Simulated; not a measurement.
## MnPt: Hubbard U from linear response

Linear response gives U from how a shell's filling answers a small shift of its potential. The runs below do this for MnPt.

Main program and level: unnamed code; functionals named at each step; plane waves, collinear spin, no spin–orbit coupling.

Report form: the programs' logs are mostly left out.

## Step 1: The starting structure

Symmetry: P4/mmm, No. 123, tetragonal system. Conventional cell: a = 2.830 Å, b = 2.830 Å, c = 3.660 Å, α = 90.00°, β = 90.00°, γ = 90.00°. Nearest to Mn lie 8 Pt at 2.71 Å and 4 Mn at 2.83 Å. Pt has 8 Mn at 2.71 Å and 4 Pt at 2.83 Å nearest. Farther neighbours are not listed.

As a file:

```cif
data_structure
_symmetry_space_group_name_H-M 'P 1'
_symmetry_Int_Tables_number 1
_cell_length_a 2.8300
_cell_length_b 2.8300
_cell_length_c 3.6600
_cell_angle_alpha 90.000
_cell_angle_beta 90.000
_cell_angle_gamma 90.000
_cell_volume 29.31
loop_
_atom_site_label
_atom_site_type_symbol
_atom_site_fract_x
_atom_site_fract_y
_atom_site_fract_z
_atom_site_occupancy
Mn1 Mn 0.00000 0.00000 0.00000 1
Pt2 Pt 0.50000 0.50000 0.50000 1
```

## Step 2: The reference order

The response depends on the magnetic state, so a state is chosen first.

3 starts were run under PBE; the lowest per atom is taken, and its run is shown. Energies are taken at zero occupation width.

input.yaml reads:

```yaml
crystal:
  lattice:
    - [5.66, 0.0, 0.0]
    - [2.83, 2.83, 0.0]
    - [0.0, 0.0, 3.66]
  atoms:
    - { symbol: Mn, position: [0.0, 0.0, 0.0], spin: 3.5 }
    - { symbol: Mn, position: [0.5, 0.0, 0.0], spin: -3.5 }
    - { symbol: Pt, position: [0.0, 0.5, 0.5] }
    - { symbol: Pt, position: [0.5, 0.5, 0.5] }
magnetization:
  spin_polarized: true
kpoints:
  mp_grid: { grid: [14, 14, 11] }
hamiltonian:
  xc: pbe
scf:
  occupations: { method: fermi_dirac, width: 0.09 }
output:
  eigenvalues: true
```

Launch:

```bash
$ dft run input.yaml --threads 4 --pin off --max-ram 8192MiB --backend cpu --events-out ev --progress --plain --runs-dir out
```

It took 11 s on 4 threads of Arm Neoverse V2, shared host; peak memory 0.94 GiB; 43 s of CPU time.

| start | atoms | final state | energy (meV an atom) |
| --- | --- | --- | --- |
| parallel + | 2 | ferromagnetic | 174.9 |
| compensated q=(0,1/2,1/2) +− | 4 | antiferromagnetic | 149.9 |
| compensated q=(1/2,1/2,0) +− | 4 | antiferromagnetic | 0.0 |

Spin moment in the sphere by atom:

| atom | spin moment in the sphere (μB) |
| --- | --- |
| Mn1 | 3.70 |
| Mn2 | -3.70 |
| Pt3 | 0.00 |
| Pt4 | 0.00 |

Spin density of the compensated q=(0,1/2,1/2) +− start:

Spin density in the ac plane at fractional y = 0.000, with atoms of Mn and Pt within 0.2 Å of it.

Values in e/Å³, 22 rows by 15 columns, each cell a mean:
```
5.8 4.6 2.5 1.0 0.4 0.2 0.1 0.0 0.0 0.1 0.2 0.4 1.0 2.5 4.6
2.7 2.2 1.2 0.6 0.2 0.1 0.1 0.0 0.0 0.1 0.1 0.2 0.6 1.2 2.2
0.9 0.8 0.5 0.3 0.1 0.1 0.0 0.0 0.0 0.0 0.1 0.1 0.3 0.5 0.8
0.3 0.3 0.2 0.1 0.1 0.0 0.0 0.0 0.0 0.0 0.0 0.1 0.1 0.2 0.3
0.1 0.1 0.1 0.1 0.0 0.0 0.0 0.0 0.0 0.0 0.0 0.0 0.1 0.1 0.1
0.0 0.0 0.0 0.0 0.0 0.0 0.0 0.0 0.0 0.0 0.0 0.0 0.0 0.0 0.0
0.0 0.0 0.0 0.0 0.0 0.0 0.0 0.0 0.0 0.0 0.0 0.0 0.0 0.0 0.0
0.0 0.0 0.0 0.0 0.0 0.0 0.0 0.1 0.1 0.0 0.0 0.0 0.0 0.0 0.0
0.0 0.0 0.0 0.0 0.0 0.0 0.0 0.1 0.1 0.0 0.0 0.0 0.0 0.0 0.0
0.0 0.0 0.0 0.0 0.0 0.0 0.0 0.1 0.1 0.0 0.0 0.0 0.0 0.0 0.0
0.0 0.0 0.0 0.0 0.0 0.0 0.0 0.0 0.0 0.0 0.0 0.0 0.0 0.0 0.0
0.0 0.0 0.0 0.0 0.0 0.0 0.0 0.1 0.1 0.0 0.0 0.0 0.0 0.0 0.0
0.0 0.0 0.0 0.0 0.0 0.0 0.0 0.1 0.1 0.0 0.0 0.0 0.0 0.0 0.0
0.0 0.0 0.0 0.0 0.0 0.0 0.0 0.1 0.1 0.0 0.0 0.0 0.0 0.0 0.0
0.0 0.0 0.0 0.0 0.0 0.0 0.0 0.0 0.0 0.0 0.0 0.0 0.0 0.0 0.0
0.0 0.0 0.0 0.0 0.0 0.0 0.0 0.0 0.0 0.0 0.0 0.0 0.0 0.0 0.0
0.1 0.1 0.1 0.0 0.0 0.0 0.0 0.0 0.0 0.0 0.0 0.0 0.0 0.1 0.1
0.3 0.3 0.2 0.1 0.1 0.0 0.0 0.0 0.0 0.0 0.0 0.1 0.1 0.2 0.3
0.9 0.7 0.4 0.2 0.1 0.1 0.0 0.0 0.0 0.0 0.1 0.1 0.2 0.4 0.7
2.6 2.1 1.1 0.5 0.2 0.1 0.0 0.0 0.0 0.0 0.1 0.2 0.5 1.1 2.1
5.5 4.4 2.4 1.0 0.4 0.2 0.1 0.0 0.0 0.1 0.2 0.4 1.0 2.4 4.4
7.5 6.1 3.3 1.3 0.5 0.2 0.1 0.0 0.0 0.1 0.2 0.5 1.3 3.3 6.1
```
Columns run along a (2.8 Å), rows up along c (4.6 Å). Atoms in or near the plane, at fractional coordinates: Mn at (0.00, 0.00), Pt at (0.50, 0.50).

## Step 3: PBE

A run without U, to see what the plain functional makes of this start.

input.yaml, the sections that differ from step 2:

```yaml
crystal:
  lattice:
    - [5.66, 0.0, 0.0]
    - [2.83, 2.83, 0.0]
    - [0.0, 0.0, 3.66]
  atoms:
    - { symbol: Mn, position: [0.0, 0.0, 0.0], spin: 4.1 }
    - { symbol: Mn, position: [0.5, 0.0, 0.0], spin: -4.1 }
    - { symbol: Pt, position: [0.0, 0.5, 0.5] }
    - { symbol: Pt, position: [0.5, 0.5, 0.5] }
scf:
  occupations: { method: fermi_dirac, width: 0.1 }
# magnetization, kpoints, hamiltonian, output: as in step 2
```

The job ended after 12 s (4 threads; peak memory 0.94 GiB).

Numbers from this step:

```yaml
magnetization: 0 μB
final_state: antiferromagnetic
largest_moment: 3.698 μB
```

## Step 4: PBE, one cell

The cheapest recipe shifts the site in the one cell.

input.yaml: that of step 3 with these lines changed.

```diff
@@ -13,5 +13,8 @@
 kpoints:
-  mp_grid: { grid: [14, 14, 11] }
+  mp_grid: { grid: [10, 10, 8] }
 hamiltonian:
   xc: pbe
+  hubbard:
+    sites: [{ species: Mn, l: d, u_eff: linear-response }]
+    projectors: ortho-atomic
 scf:
```

Wall time 28 s (4 threads); peak memory 0.85 GiB; 1.8 min of CPU time.

The response of each shell:

| site | electrons | χ₀ (1/eV) | χ (1/eV) | U (eV) |
| --- | --- | --- | --- | --- |
| Mn1 | 5.620 | -0.4936 | -0.1598 | 4.20 |
| Mn2 | 5.620 | -0.4936 | -0.1598 | 4.20 |

For Mn1 the on-site elements alone give 1/χ₀ − 1/χ = 4.23 eV, the inverses of the full matrices 4.08 eV, and the program reports 4.20 eV, after an interpolation towards a dense mesh that it makes on unshifted meshes and on single cells of several shells. The state, moments and gap printed next belong to the closing SCF at this U.

Numbers from this step:

```yaml
magnetization: 0 μB
final_state: antiferromagnetic
largest_moment: 4.296 μB
```

U on Mn is 4.20 eV. All images of the site are shifted together here, so the value is not converged.

## Step 5: PBE, q-mesh 2×2×2

A mesh of wavevectors stands for a supercell in which the shifted site is farther from its images.

input.yaml: that of step 4 with these lines changed.

```diff
@@ -19,2 +19,3 @@
     projectors: ortho-atomic
+    lr: { qmesh: [2, 2, 2] }
 scf:
```

Wall time 3.9 min (4 threads); peak memory 1.7 GiB.

Bare and screened response, and U:

| site | electrons | χ₀ (1/eV) | χ (1/eV) | U (eV) |
| --- | --- | --- | --- | --- |
| Mn1 | 5.620 | -0.5750 | -0.1658 | 4.29 |
| Mn2 | 5.620 | -0.5750 | -0.1658 | 4.29 |

For Mn1 the on-site elements alone give 1/χ₀ − 1/χ = 4.29 eV, the inverses of the full matrices 4.28 eV, and the program reports 4.29 eV, after an interpolation towards a dense mesh that it makes on unshifted meshes and on single cells of several shells. The state, moments and gap printed next belong to the closing SCF at this U.

Read from the output:

| Item | Value |
| --- | --- |
| magnetization | 0 μB |
| final state | antiferromagnetic |
| largest moment | 4.304 μB |

U on Mn is 4.29 eV here against 4.20 eV (+2 %) in the run that differs in the way the response is sampled alone (PBE, one cell), at 8.5 times its CPU time.

## Step 6: PBE, q-mesh 2×2×2

This input is changed on purpose, to see how the response run answers a poor choice.

input.yaml: that of step 5 with these lines changed.

```diff
@@ -13,3 +13,3 @@
 kpoints:
-  mp_grid: { grid: [10, 10, 8] }
+  mp_grid: { grid: [14, 14, 12] }
 hamiltonian:
@@ -20,4 +20,6 @@
     lr: { qmesh: [2, 2, 2] }
+    lr_supercell: 2
 scf:
   occupations: { method: fermi_dirac, width: 0.1 }
+  max_iter: 100
 output:
```

It took 0.02 s on 4 threads; peak memory 0.031 GiB.

The program refused the input before any cycle.

The program's message: “Error: hamiltonian.hubbard.lr.qmesh with hamiltonian.hubbard.lr_supercell — the two are ways to one end, a shift with its images far off; keep one of them”

The fault put into the input: a supercell beside a q mesh.

## Step 7: PBE, shifted q-mesh 2×2×2

A mesh of wavevectors stands for a supercell in which the shifted site is farther from its images; shifted off q = 0, it leaves out the wavevector at which all images move together.

input.yaml, the sections that differ from step 6:

```yaml
kpoints:
  mp_grid: { grid: [12, 12, 8] }
hamiltonian:
  xc: pbe
  hubbard:
    sites: [{ species: Mn, l: d, u_eff: linear-response }]
    projectors: ortho-atomic
    lr: { qmesh: [2, 2, 2], qmesh_shift: [0.5, 0.5, 0.5] }
scf:
  occupations: { method: fermi_dirac, width: 0.1 }
# crystal, magnetization, output: as in step 6
```

It took 6.9 min on 4 threads; peak memory 4.7 GiB; 27 min of CPU time.

Bare and screened response, and U:

| site | electrons | χ₀ (1/eV) | χ (1/eV) | U (eV) |
| --- | --- | --- | --- | --- |
| Mn1 | 5.619 | -0.5815 | -0.1660 | 4.31 |
| Mn2 | 5.619 | -0.5815 | -0.1660 | 4.31 |

For Mn1 the on-site elements alone give 1/χ₀ − 1/χ = 4.30 eV, the inverses of the full matrices 4.31 eV, and the program reports 4.31 eV. The state, moments and gap printed next belong to the closing SCF at this U.

Numbers from this step:

```yaml
magnetization: 0 μB
final_state: antiferromagnetic
largest_moment: 4.306 μB
```

U on Mn is 4.31 eV here against 4.29 eV (+0.6 %) in the run that differs in the way the response is sampled and in its k-mesh (PBE, q-mesh 2×2×2), at 1.8 times its CPU time. Only one of the two values carries the program's interpolation, which is part of the difference.

## Step 8: PBE, one cell, self-consistent

The one-shot value comes from a state without U, which may be far from the corrected one. Cycling feeds each U back until it stands.

input.yaml, the sections that differ from step 7:

```yaml
kpoints:
  mp_grid: { grid: [10, 10, 8] }
hamiltonian:
  xc: pbe
  hubbard:
    sites: [{ species: Mn, l: d, u_eff: self-consistent }]
    projectors: ortho-atomic
    lr: { max_cycles: 12 }
# crystal, magnetization, scf, output: as in step 7
```

Run time: 1.7 min. Hardware: 4 threads; peak memory 0.84 GiB.

U by cycle:

| cycle | U put in (eV) | largest change (eV) |
| --- | --- | --- |
| 1 | 0 | 4.2 |
| 2 | 4.20 | 0.40 |
| 3 | 3.80 | 0.065 |
| 4 | 3.86 | 0.011 |
| 5 | 3.85 | 0.0019 |

Bare and screened response, and U:

| site | electrons | χ₀ (1/eV) | χ (1/eV) | U (eV) |
| --- | --- | --- | --- | --- |
| Mn1 | 5.410 | -0.1881 | -0.1090 | 3.85 |
| Mn2 | 5.410 | -0.1881 | -0.1090 | 3.85 |

For Mn1 the on-site elements alone give 1/χ₀ − 1/χ = 3.86 eV, the inverses of the full matrices 3.84 eV, and the program reports 3.85 eV, after an interpolation towards a dense mesh that it makes on unshifted meshes and on single cells of several shells. The state, moments and gap printed next belong to the closing SCF at this U.

Numbers from this step:

| Property | Result |
| --- | --- |
| magnetization | 0 μB |
| final state | antiferromagnetic |
| largest moment | 4.267 μB |

U on Mn is 3.85 eV here against 4.20 eV (-8 %) in the run that differs in self-consistency alone (PBE, one cell), at 3.6 times its CPU time. Both come from one cell, whose images are shifted too.

## Step 9: PBE, q-mesh 2×2×2, atomic projectors

The orbitals on which electrons are counted define U, so another set of projectors gives another number.

input.yaml: that of step 8 with these lines changed.

```diff
@@ -17,5 +17,5 @@
   hubbard:
-    sites: [{ species: Mn, l: d, u_eff: self-consistent }]
-    projectors: ortho-atomic
-    lr: { max_cycles: 12 }
+    sites: [{ species: Mn, l: d, u_eff: linear-response }]
+    projectors: atomic
+    lr: { qmesh: [2, 2, 2] }
 scf:
```

Elapsed: 4 min, on 4 threads; peak memory 1.7 GiB; 16 min of CPU time.

The response of each shell:

| site | electrons | χ₀ (1/eV) | χ (1/eV) | U (eV) |
| --- | --- | --- | --- | --- |
| Mn1 | 5.933 | -0.5840 | -0.1993 | 3.30 |
| Mn2 | 5.933 | -0.5840 | -0.1993 | 3.30 |

For Mn1 the on-site elements alone give 1/χ₀ − 1/χ = 3.30 eV, the inverses of the full matrices 3.29 eV, and the program reports 3.30 eV, after an interpolation towards a dense mesh that it makes on unshifted meshes and on single cells of several shells. The state, moments and gap printed next belong to the closing SCF at this U.

Numbers from this step:

| Quantity | Value |
| --- | --- |
| magnetization | 0 μB |
| final state | antiferromagnetic |
| largest moment | 4.188 μB |

U on Mn is 3.30 eV here against 4.29 eV (-23 %) in the run that differs in the projectors alone (PBE, q-mesh 2×2×2), at 1.0 times its CPU time.

## Step 10: PBE, q-mesh 2×2×2, standard search for lower states, JTH files, cutoff 350 eV

A mesh of wavevectors stands for a supercell in which the shifted site is farther from its images. Changed on purpose: standard search for lower states, JTH files, cutoff 350 eV.

input.yaml: that of step 9 with these lines changed.

```diff
@@ -18,7 +18,11 @@
     sites: [{ species: Mn, l: d, u_eff: linear-response }]
-    projectors: atomic
+    projectors: ortho-atomic
     lr: { qmesh: [2, 2, 2] }
+  pseudopotentials: { kind: paw, source: jth }
 scf:
   occupations: { method: fermi_dirac, width: 0.1 }
+  lower_state_search: standard
 output:
   eigenvalues: true
+basis:
+  ecutwfc: 350.0
```

Elapsed: 2 min, on 4 threads; peak memory 1.2 GiB.

The run finished with changed settings (search = "standard", pp = "jth" and ecut = 350); it serves as a test.

It printed U = 3.67 eV for Mn.

## Step 11: PBE, q-mesh 2×4×3

input.yaml, the sections that differ from step 10:

```yaml
kpoints:
  mp_grid: { grid: [12, 12, 9] }
hamiltonian:
  xc: pbe
  hubbard:
    sites: [{ species: Mn, l: d, u_eff: linear-response }]
    projectors: ortho-atomic
    lr: { qmesh: [2, 4, 3] }
scf:
  occupations: { method: fermi_dirac, width: 0.1 }
# crystal, magnetization, output: as in step 10
# basis: removed
```

Run time: 13 min. Hardware: 4 threads; peak memory 4.8 GiB; 52 min of CPU time.

Site by site:

| site | electrons | χ₀ (1/eV) | χ (1/eV) | U (eV) |
| --- | --- | --- | --- | --- |
| Mn1 | 5.619 | -0.5801 | -0.1662 | 4.30 |
| Mn2 | 5.619 | -0.5801 | -0.1662 | 4.30 |

For Mn1 the on-site elements alone give 1/χ₀ − 1/χ = 4.29 eV, the inverses of the full matrices 4.29 eV, and the program reports 4.30 eV, after an interpolation towards a dense mesh that it makes on unshifted meshes and on single cells of several shells. The state, moments and gap printed next belong to the closing SCF at this U.

Numbers from this step:

| Property | Result |
| --- | --- |
| magnetization | 0 μB |
| final state | antiferromagnetic |
| largest moment | 4.304 μB |

U on Mn is 4.30 eV here against 4.31 eV (-0.3 %) in the run that differs in the way the response is sampled and in its k-mesh (PBE, shifted q-mesh 2×2×2), at 1.9 times its CPU time. Only one of the two values carries the program's interpolation, which is part of the difference.

## Step 12: PBE, supercell ×2

An explicit supercell repeats the cell in place of a mesh of wavevectors.

input.yaml: that of step 11 with these lines changed.

```diff
@@ -13,3 +13,3 @@
 kpoints:
-  mp_grid: { grid: [12, 12, 9] }
+  mp_grid: { grid: [10, 10, 8] }
 hamiltonian:
@@ -19,3 +19,3 @@
     projectors: ortho-atomic
-    lr: { qmesh: [2, 4, 3] }
+    lr_supercell: 2
 scf:
```

Run time: 15 min. Hardware: 4 threads; peak memory 7.2 GiB.

The result:

| site | electrons | U (eV) |
| --- | --- | --- |
| Mn1 | 5.620 | 4.29 |
| Mn2 | 5.620 | 4.29 |

Numbers from this step:

```
magnetization  : 0 μB
final state    : antiferromagnetic
largest moment : 4.304 μB
```

U on Mn is 4.29 eV here against 4.29 eV (+0.0 %) in the run that differs in the way the response is sampled alone (PBE, q-mesh 2×2×2), at 3.7 times its CPU time.

## Step 13: PBE, q-mesh 2×2×2, self-consistent

input.yaml: that of step 12 with these lines changed.

```diff
@@ -17,5 +17,5 @@
   hubbard:
-    sites: [{ species: Mn, l: d, u_eff: linear-response }]
+    sites: [{ species: Mn, l: d, u_eff: self-consistent }]
     projectors: ortho-atomic
-    lr_supercell: 2
+    lr: { qmesh: [2, 2, 2], max_cycles: 10 }
 scf:
```

Elapsed: 6.9 min, on 4 threads; peak memory 1.9 GiB.

The run was stopped unfinished when the time set aside for it ran out, so what it printed is not taken as a result.

## Step 14: Comparison

| run | k-mesh | state of the response | U(Mn) (eV) | largest moment at that U (μB) | CPU time |
| --- | --- | --- | --- | --- | --- |
| PBE | 14×14×11 | - | 0 | 3.70 | 48 s |
| PBE, one cell | 10×10×8 | chosen order | 4.20 | 4.30 | 1.8 min |
| PBE, q-mesh 2×2×2 | 10×10×8 | chosen order | 4.29 | 4.30 | 16 min |
| PBE, shifted q-mesh 2×2×2 | 12×12×8 | chosen order | 4.31 | 4.31 | 27 min |
| PBE, one cell, self-consistent | 10×10×8 | chosen order | 3.85 | 4.27 | 6.6 min |
| PBE, q-mesh 2×2×2, atomic projectors | 10×10×8 | chosen order | 3.30 | 4.19 | 16 min |
| PBE, q-mesh 2×4×3 | 12×12×9 | chosen order | 4.30 | 4.30 | 52 min |
| PBE, supercell ×2 | 10×10×8 | chosen order | 4.29 | 4.30 | 57 min |

## Step 15: Summary of results

```
U(Mn), one-shot value on the finest mesh : 4.30 eV
U(Mn), self-consistent (one cell)        : 3.85 eV
range of U(Mn) over these recipes        : 3.30 to 4.31 eV
```

In words: Linear response puts U for Mn in MnPt at 4.3 eV (PBE, q-mesh 2×4×3), and the recipes tried spread from 3.3 to 4.3 eV. The cheapest one-shot value (PBE, one cell) is 4.20 eV and that on the finest mesh (PBE, q-mesh 2×4×3) 4.30 eV, -2 % apart, at 28 times the CPU time. Iterating U to self-consistency took 5 cycles and ends at 3.85 eV, against 4.20 eV in one shot on the same sampling. The magnetic states on which the responses were measured: chosen order; 3 starts finished among the 3 run to choose the order.

[Logs and program files are shortened in this print: banners, set-up blocks, solver, clock and traceback lines can be left out without a mark of their own.]

[Logs are printed without paths, hosts, clocks, repeated set-up lines and the standing remarks that a program may print on its own settings, such as how far it seeks lower states.]

[Hosts, paths, dates, database ids (printed as entryN), source tags and the programs' standing remarks are cut or masked in the printed files.]

[Where a cell is said to come from a database of computed structures, the database is the Materials Project.]
